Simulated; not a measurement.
# The substitutional impurity Zn_Na in Na3ScF6 (P2_1/c) at charge +1, part 2 of 2

Aim: the structure, spin and electronic states of Zn_Na in Na3ScF6 (P2_1/c) with charge +1. The model is a cell of 40 host atoms with 1 Na taken out and 1 Zn put in.

Plane-wave PAW DFT, PBEsol; relaxation and single points of a defect supercell at fixed charge in a uniform background.

So far: The structure; Relaxation, PBEsol.

### Step 2. Relaxation, PBEsol (continued)

Level of this step: plane-wave PAW DFT, PBEsol; relaxation of all atoms of a defect supercell at fixed charge in a uniform background; PAW set soft_1.

Step by step:

| step | energy less that of the first step (eV) | largest force component (eV/Å) |
| --- | --- | --- |
| 1 | 0.0000 | 1.9695 |
| 2 | -1.1390 | 0.8772 |
| 3 | -1.4801 | 0.3105 |
| 4 | -1.5611 | 0.0889 |
| 5 | -1.5786 | 0.0424 |
| 6 | -1.5799 | 0.0060 |

The atoms that moved most (Å, from the sites as typed, ahead of the random displacement, the mean shift of all atoms taken out):

| atom | dx | dy | dz | length |
| --- | --- | --- | --- | --- |
| F33 | -0.143 | 0.152 | -0.253 | 0.328 |
| F37 | 0.143 | -0.152 | 0.253 | 0.328 |
| F19 | 0.043 | 0.017 | 0.288 | 0.292 |
| F23 | -0.043 | -0.017 | -0.288 | 0.292 |
| F17 | 0.131 | 0.079 | -0.230 | 0.276 |
| F21 | -0.131 | -0.079 | 0.229 | 0.276 |
| Na1 | 0.012 | 0.065 | -0.204 | 0.215 |
| Na5 | -0.012 | -0.064 | 0.204 | 0.214 |

The relaxed structure:

```xyz
40
Lattice="5.5746 5.8100 -0.0111 -5.5746 5.8100 0.0111 -5.4275 0.0000 8.1121" Properties=species:S:1:pos:R:3 pbc="T T T"
Na    0.1395    2.6419    1.8996
Na    0.0890    8.3999    2.1424
Na   -2.8290    5.5162    1.9979
Na    2.7294    5.4692    1.8516
Na   -5.5732    3.1572    6.1954
Na   -5.5225    9.0184    5.9523
Na   -8.1797    6.0921    6.1086
Na   -2.5885    6.1396    6.2326
Na   -2.7961    2.9168    0.0512
Na    2.7900    2.8819   -0.0680
Zn   -5.5042    5.8044    4.0532
Na    0.0704    5.8042    4.0421
Sc   -2.7169    2.8991    4.0477
Sc   -2.7168    8.7092    4.0475
Sc    0.0386   -0.0496    0.0835
Sc   -0.0448    5.8483   -0.1002
F    -7.1966    4.6295    4.4783
F    -1.6893    4.4537    4.7973
F    -6.3514    1.6622    7.7430
F    -6.4278    7.4868    7.3852
F    -3.8115    6.9791    3.6280
F     1.8301    7.1546    3.2869
F     0.9180    4.1367    0.3523
F     0.9943    9.9323    0.7105
F    -4.3458    4.1249    3.6557
F     1.2148    3.9375    3.5750
F    -3.9340    6.8652    0.5584
F     1.6810    6.7827    0.2338
F    -6.6624    7.4837    4.4512
F    -1.0737    7.6711    4.5090
F    -7.0741    4.7433    7.5477
F    -1.5404    4.8265    7.8508
F    -4.9090    5.5544    5.9882
F     0.7759    5.4251    6.3053
F    -3.4188    2.4521    5.8676
F    -3.2967    8.4605    5.9380
F    -6.0990    6.0546    2.1183
F    -0.6353    6.1831    1.7790
F    -2.0149    3.3462    2.2277
F    -2.1367    8.9581    2.1572
```

The largest force component ends at 0.0060 eV/Å, within the tolerance of 0.02 eV/Å. The energy fell by 1.58 eV, counted from the randomly displaced start.

Neighbours of Zn11 at the end:

| atom | distance (Å) |
| --- | --- |
| F37 | 2.040 |
| F33 | 2.040 |
| F29 | 2.078 |
| F25 | 2.079 |
| F17 | 2.104 |
| F21 | 2.104 |
| Na3 | 3.386 |
| Na7 | 3.386 |
| Na5 | 3.406 |
| Na1 | 3.407 |

### Step 3. Single point

This run also reports how far each state near the gap is spread.

File qp1.point/input.yaml:

```yaml
crystal:
  checkpoint: "../qp1.relax.run"
  host: checkpoint
total_charge: 1
basis:
  ecutwfc: 420
  xc_grid: 2
hamiltonian:
  xc: pbesol
  pseudopotentials: { kind: paw, paw: { folder: soft_1 }, xc_functional: pbe }
kpoints:
  mp_grid: { grid: [1, 1, 1], shift: [0.25, 0.25, 0.25] }
scf:
  occupations: { method: fixed }
  max_iter: 60
output:
  forces: true
  eigenvalues: true
  charged_corrections:
    epsilon: [2.08, 2.06, 2.07]
    static_epsilon: [[12.38, 0.0, -20.88], [0.0, 8.0, 0.0], [-20.88, 0.0, 96.02]]
    defect_position: [0.25, 0.75, 0.5]
  eigenstates: { localisation: true }
  populations: true
  band_densities: [{ bands: [v1, v1] }, { bands: [c1, c1] }]
  write_density: true
  write_potential: true
  volumetric_format: npy
  elf: true
checkpoint:
  read: "../qp1.relax.run"
  write: "../qp1.point.run"
  compress: false
  write_wavefunctions: false
  write_every: 100000
```

Run with:

```sh
dft run input.yaml --threads 8 --pin off --max-ram 15073MiB --backend cpu --events-out ev --progress --plain --runs-dir out
```

Numbers of over 12 decimals in the logs are rounded to 6 here.

Log:

```text
[...]
crystal.checkpoint: the structure is that of <dir>, a `relax` run, at its step 6: its result, under pbesol at a charge of 1 e; 40 atoms read, 0 with a starting moment; crystal.structure_sha256 for this input is
[...]
Crystal: 40 atoms, lattice volume = 524.773 Å³
Basis set: ecut = 420 eV, 10279 PW (Γ), exchange–correlation on 108×108×144 points (8 copies of the dense FFT grid, shifted against one another)
Bands: 201, of which v1, the nominal top of the filled ones, is band 161 counted from 1 (160 counted from 0)
Symmetry: 1 space group operations
[...]
k-points: 1
[...]
Stability of the state it starts from, as read at its close in the unpolarized treatment: not read negative (Ritz values of 1 − χ₀K, real part plus size of imaginary part, from 1.1 to 1.2, by its mixing steps under no symmetry)
[...]
SCF iter   1: F=—  HF=-47237.710693 eV  |F-HF|=—  |Δ(HF+E_count)|=         —  Δρ=2.88e-6  dr2=3.57e-8  ethr=3.50e-11  ⟨swp⟩=3.0  Hψ=324  notcnv=0
[...]
SCF iter   2: F=-47237.710693 eV  HF=-47237.710693 eV  |F-HF|=1.34e-8  |Δ(HF+E_count)|=   1.40e-8  Δρ=1.28e-6  dr2=1.17e-8  ethr=1.11e-11  ⟨swp⟩=7.0  Hψ=1032  notcnv=0
SCF 1 converged in 2 iterations: F = -47237.710693 eV  dr2 = 1.17e-8
[...]
SCF converged after 2 iterations
Free energy (F): -47237.710693 eV
[...]
Internal energy: -47237.710693 eV  (E = F + TS)
E sigma→0 (E₀):  -47237.710693 eV
Fermi energy:    1.251670 eV
[...]
--- Forces (eV/Å), atoms counted from 1 ---
  atom   1  Na    -0.00096933    -0.00072440    -0.00242894
  atom   2  Na     0.00037445     0.00079571    -0.00066036
  atom   3  Na     0.00049024    -0.00029598     0.00015108
  [... 1 atom left out ...]
  atom   5  Na     0.00111900     0.00015866     0.00226991
  [... 1 atom left out ...]
  atom   7  Na    -0.00030071     0.00062139    -0.00009912
  [... 3 atoms left out ...]
  atom  11  Zn     0.00083618    -0.00048694     0.00001055
  [... 5 atoms left out ...]
  atom  17  F     -0.00015172    -0.00025825     0.00197262
  [... 3 atoms left out ...]
  atom  21  F     -0.00044613     0.00000250    -0.00163551
  [... 3 atoms left out ...]
  atom  25  F     -0.00027274     0.00126880    -0.00024987
  [... 3 atoms left out ...]
  atom  29  F      0.00012253    -0.00164466    -0.00034973
  [... 3 atoms left out ...]
  atom  33  F     -0.00042341    -0.00093817    -0.00581154
  [... 3 atoms left out ...]
  atom  37  F     -0.00009867     0.00098338     0.00597234
  [... 3 atoms left out ...]
  max |Σ_I F_I| component: 1.76e-5 eV/Å
--- Charged-cell corrections in eV (Makov–Payne, q = +1.000 e, ε = [2.080, 2.060, 2.070] of the electrons, [[12.380, 0.000, -20.880], [0.000, 8.000, 0.000], [-20.880, 0.000, 96.020]] with the ions) ---
[...]
F Makov-Payne    = n/a  (the rows are of the electrons' constant alone; dft place-levels tells what screens the charge)
[...]
--- Band table (eV) ---
[...]
--- Löwdin populations: 40 sites ---
  site symbol       q [e]
     0     Na      8.2014
     1     Na      8.2007
     2     Na      8.2022
  [... 1 atom left out ...]
     4     Na      8.2014
  [... 1 atom left out ...]
     6     Na      8.2022
  [... 3 atoms left out ...]
    10     Zn     10.4328
  [... 5 atoms left out ...]
    16      F      7.5995
  [... 3 atoms left out ...]
    20      F      7.5994
  [... 3 atoms left out ...]
    24      F      7.5937
  [... 3 atoms left out ...]
    28      F      7.5937
  [... 3 atoms left out ...]
    32      F      7.6128
  [... 3 atoms left out ...]
    36      F      7.6128
  [... 3 atoms left out ...]
  spilling = 0.002630 (of n_electrons = 322.000000)
--- Band densities, each state counted as filled ---
  window                                       electrons  max residual (eV)  cut levels
  bands: [v1, v1]                               2.000000             1.3e-9           0
  bands: [c1, c1]                               2.000000             7.0e-5           0
```

Elapsed: 4.8 s, on 8 threads of Arm Neoverse N1, shared host; peak memory 0.92 GiB; 29 s of CPU time.

From eigenstates.tsv, first k-point; energies on the run's zero. The participation number counts the atoms that a state is spread over, of 40; bands count from 0.

| spin | band | energy (eV) | occupation | participation | largest share on | share |
| --- | --- | --- | --- | --- | --- | --- |
| both | 155 | 0.912 | 2.00 | 12.0 | F24 | 0.16 |
| both | 156 | 0.953 | 2.00 | 12.0 | F20 | 0.15 |
| both | 157 | 0.974 | 2.00 | 8.8 | F18 | 0.17 |
| both | 158 | 1.029 | 2.00 | 8.1 | F19 | 0.21 |
| both | 159 | 1.081 | 2.00 | 6.9 | Zn11 | 0.28 |
| both | 160 | 1.252 | 2.00 | 5.9 | Zn11 | 0.33 |
| both | 161 | 7.761 | 0.00 | 12.1 | Zn11 | 0.19 |
| both | 162 | 8.072 | 0.00 | 1.8 | Sc13 | 0.74 |
| both | 163 | 8.087 | 0.00 | 2.0 | Sc13 | 0.70 |
| both | 164 | 8.116 | 0.00 | 1.8 | Sc14 | 0.73 |
| both | 165 | 8.171 | 0.00 | 2.7 | Sc14 | 0.59 |

Under PBEsol at one point at (¼, ¼, ¼), the highest filled state is spread over 6 of 40 atoms, and the lowest empty one, 6.51 eV above it, is spread over 12 of 40 atoms.

Löwdin populations of the atoms near the centre, and their excess over far atoms of the same element, which can also hold differences between inequivalent host sites (the log counts sites from 0):

| atom | distance from the centre (Å) | electrons | excess |
| --- | --- | --- | --- |
| Zn11 | 0.01 | 10.433 | - |
| F33 | 2.03 | 7.613 | 0.042 |
| F37 | 2.05 | 7.613 | 0.042 |
| F29 | 2.07 | 7.594 | 0.023 |
| F25 | 2.08 | 7.594 | 0.023 |
| F21 | 2.10 | 7.599 | 0.028 |
| F17 | 2.11 | 7.599 | 0.029 |
| Na7 | 3.38 | 8.202 | -0.001 |

Smooth density of the highest filled band in the ab plane at fractional z = 0.500, through the centre, with atoms of Zn and Na and Sc and F within 0.45 Å of it.

Ten steps, logarithmic in the rise over the least value, from '_' (0.0 Å⁻³) to '@' (1.8 Å⁻³), each cell a mean:
```
__________::==--______________________________
____________::..______________________________
______________________________________________
....____..----..______________________________
::::____--%%##==..____________________________
::..__..==@@@@++..__..::______________________
______..--####==____::::______________________
________..----..____..________________________
______________________________________________
________::::..________________________________
________::--::________________________________
________..::..________________________________
________....__________________________________
______________________________________________
______________________________________________
______________________________________________
______________________________________________
______________________________________________
______________________________________________
______________________________________________
______________________________________________
____________....______________________________
__________......______________________________
```
Columns run along a (8.1 Å), rows up along b (8.1 Å). Atoms in or near the plane, at fractional coordinates: Zn at (0.25, 0.75), Na at (0.75, 0.25), Sc at (0.25, 0.25), Sc at (0.75, 0.75), F at (0.02, 0.78), F at (0.48, 0.72), F at (0.18, 0.53), F at (0.31, 0.97).

Smooth density of the lowest empty band in the ab plane at fractional z = 0.500, through the centre, with atoms of Zn and Na and Sc and F within 0.45 Å of it.

Ten steps, logarithmic in the rise over the least value, from '_' (0.00 Å⁻³) to '@' (0.23 Å⁻³), each cell a mean:
```
..::::::..::****::__......______..__..::::::..
__..::--==------::::::....________..------::..
....--++****++++==----::..____....--++++==::__
==----**##********++--..____::++++++##**==::..
++====**********##++::______--##%%%%@@**--..::
--::++**++%%%%++**==----......**@@@@@@++......
__::++************====++::..--**%%%%%%##--____
..--++********##**----==::::==**##++++++::____
::----==++++****++--..____::==++++--__..____..
..::::..----::----::......::------..________..
......::++**::..::::::....::::::..__..______..
........====::__................__..::..____..
............____..............______..______..
..::::----::..______..........______________..
....::--++==..________________________________
__..::--++**++++::____________________________
______..++####**--____________________________
______--**####++______________________________
______::==++****--::..________________________
__________..==++==::....______________________
....______..::----::::....______________......
........____..............______..______......
........__::====..__......____..::..__........
```
Columns run along a (8.1 Å), rows up along b (8.1 Å). Atoms in or near the plane, at fractional coordinates: Zn at (0.25, 0.75), Na at (0.75, 0.25), Sc at (0.25, 0.25), Sc at (0.75, 0.75), F at (0.02, 0.78), F at (0.48, 0.72), F at (0.18, 0.53), F at (0.31, 0.97).

Valence density in the ab plane at fractional z = 0.500, through the centre, with atoms of Zn and Na and Sc and F within 0.45 Å of it. It is the smooth field of the valence electrons, not physical close to the nuclei.

Values in e/Å³, 12 rows by 16 columns, each cell a mean:
```
 0  0  0  1  2  2  0  0  0  0  1  2  1  0  0  0
 1  0  0  0  1  0  0  0  0  0  0  1  1  0  0  1
 3  1  1  9 16  1  0  1  1  0  1  5  6  2  1  2
 0  0  0  5  9  1  0  2  3  1  1  3  5  1  0  0
 0  0  0  1  0  0  0  1  1  0  0  0  1  1  0  0
 0  0  1  4  1  0  0  0  0  0  0  0  2  3  1  0
 0  0  1  2  1  0  0  0  0  0  0  0  1  1  0  0
 0  0  0  1  1  0  0  0  0  0  0  0  0  0  0  0
 0  0  1  5  6  2  0  1  1  0  0  7 11  1  0  0
 1  0  1  3  5  1  0  0  0  0  0  4  7  1  0  0
 0  0  0  0  1  0  0  0  0  0  0  0  0  0  0  0
 0  0  0  1  3  2  0  0  0  0  1  2  1  0  0  0
```
Columns run along a (8.1 Å), rows up along b (8.1 Å). Atoms in or near the plane, at fractional coordinates: Zn at (0.25, 0.75), Na at (0.75, 0.25), Sc at (0.25, 0.25), Sc at (0.75, 0.75), F at (0.02, 0.78), F at (0.48, 0.72), F at (0.18, 0.53), F at (0.31, 0.97).

### Step 4. A series in k-mesh

File qp1.s0/input.yaml:

```yaml
crystal:
  checkpoint: "../qp1.relax.run"
  host: checkpoint
total_charge: 1
basis:
  ecutwfc: 420
  xc_grid: 2
hamiltonian:
  xc: pbesol
  pseudopotentials: { kind: paw, paw: { folder: soft_1 }, xc_functional: pbe }
kpoints:
  mp_grid: { grid: [1, 1, 1] }
scf:
  occupations: { method: fermi_dirac, width: 0.01 }
  max_iter: 60
output:
  forces: true
  eigenvalues: true
  charged_corrections:
    epsilon: [2.08, 2.06, 2.07]
    static_epsilon: [[12.38, 0.0, -20.88], [0.0, 8.0, 0.0], [-20.88, 0.0, 96.02]]
    defect_position: [0.25, 0.75, 0.5]
checkpoint:
  read: "../qp1.relax.run"
  write: "../qp1.s0.run"
  compress: false
  write_wavefunctions: false
  write_every: 100000
```

Single points on the same structure, on Arm Neoverse N1, shared host:

| setting | threads | energy less the last (eV) | largest force (eV/Å) | SCF cycles | time | peak memory (GiB) |
| --- | --- | --- | --- | --- | --- | --- |
| 1x1x1 Gamma | 8 | 0.0744 | 0.060 | 7 | 3.7 s | 0.71 |
| 1x1x1 zone corner | 8 | -0.0322 | 0.046 | 7 | 3.9 s | 0.87 |
| 2x2x2 Gamma | 8 | 0.0004 | 0.005 | 4 | 14 s | 3.4 |
| 2x2x2 shifted | 8 | -0.0004 | 0.005 | 4 | 17 s | 2.2 |
| 3x3x3 Gamma | 8 | 0.0000 | 0.005 | 4 | 52 s | 4.3 |

### Step 5. Results

* charge: +1
* total moment: none, the run has no spin polarisation
* energy gained in the first finished relaxation of this state as set up: 1.58 eV, from the randomly displaced start
* largest displacement from the ideal sites: 0.33 Å
* neighbours of Zn11: F 2.04, F 2.04, F 2.08, F 2.08, F 2.10, F 2.10 Å
* move of Zn11 off its site: 0.00 Å
* highest filled state at the first k-point: spread over 6 of 40 atoms
* lowest empty state at the first k-point: 6.51 eV above it, spread over 12 of 40 atoms

**Reading.** At charge +1 the cell relaxes by 1.58 eV from its start (a figure that depends in part on that start) in its first finished relaxation; after the last one (PBEsol) atoms stand up to 0.33 Å from the ideal sites; at the first k-point the highest filled state is spread over 6 of 40 atoms and the lowest empty one lies 6.51 eV above it. The energy fell by 1.580 eV from the randomly displaced start; against the sites as typed, F33 ends farthest off, by 0.33 Å, once the mean shift is taken out. Atoms in the farther half of the cell moved by 0.11 Å (median): the host may distort by itself, the coarse k-points may move its atoms, or the cell is too small for the defect's strain, so these moves and energies may not be those of an isolated defect. Keep in mind: one k-point off the zone centre stands for the whole zone; the images are only 8.1 Å apart; the static dielectric constant is over ten times the electronic one, which points to a soft mode and may be far too large; PBEsol makes the gap too small and tends to spread out bound carriers.

[Logs are printed without paths, hosts, clocks, repeated set-up lines and the standing remarks that a program may print on its own settings, such as how far it seeks lower states.]

[Hosts, paths, dates, database ids (printed as entryN), source tags and the programs' standing remarks are cut or masked in the printed files.]

[A defect's name tells the site on which it was built; relaxed atoms can leave that site.]

[For some hosts the program warned that the k-mesh of the response run may be too coarse for force constants and the static dielectric constant; such warnings are not shown here.]
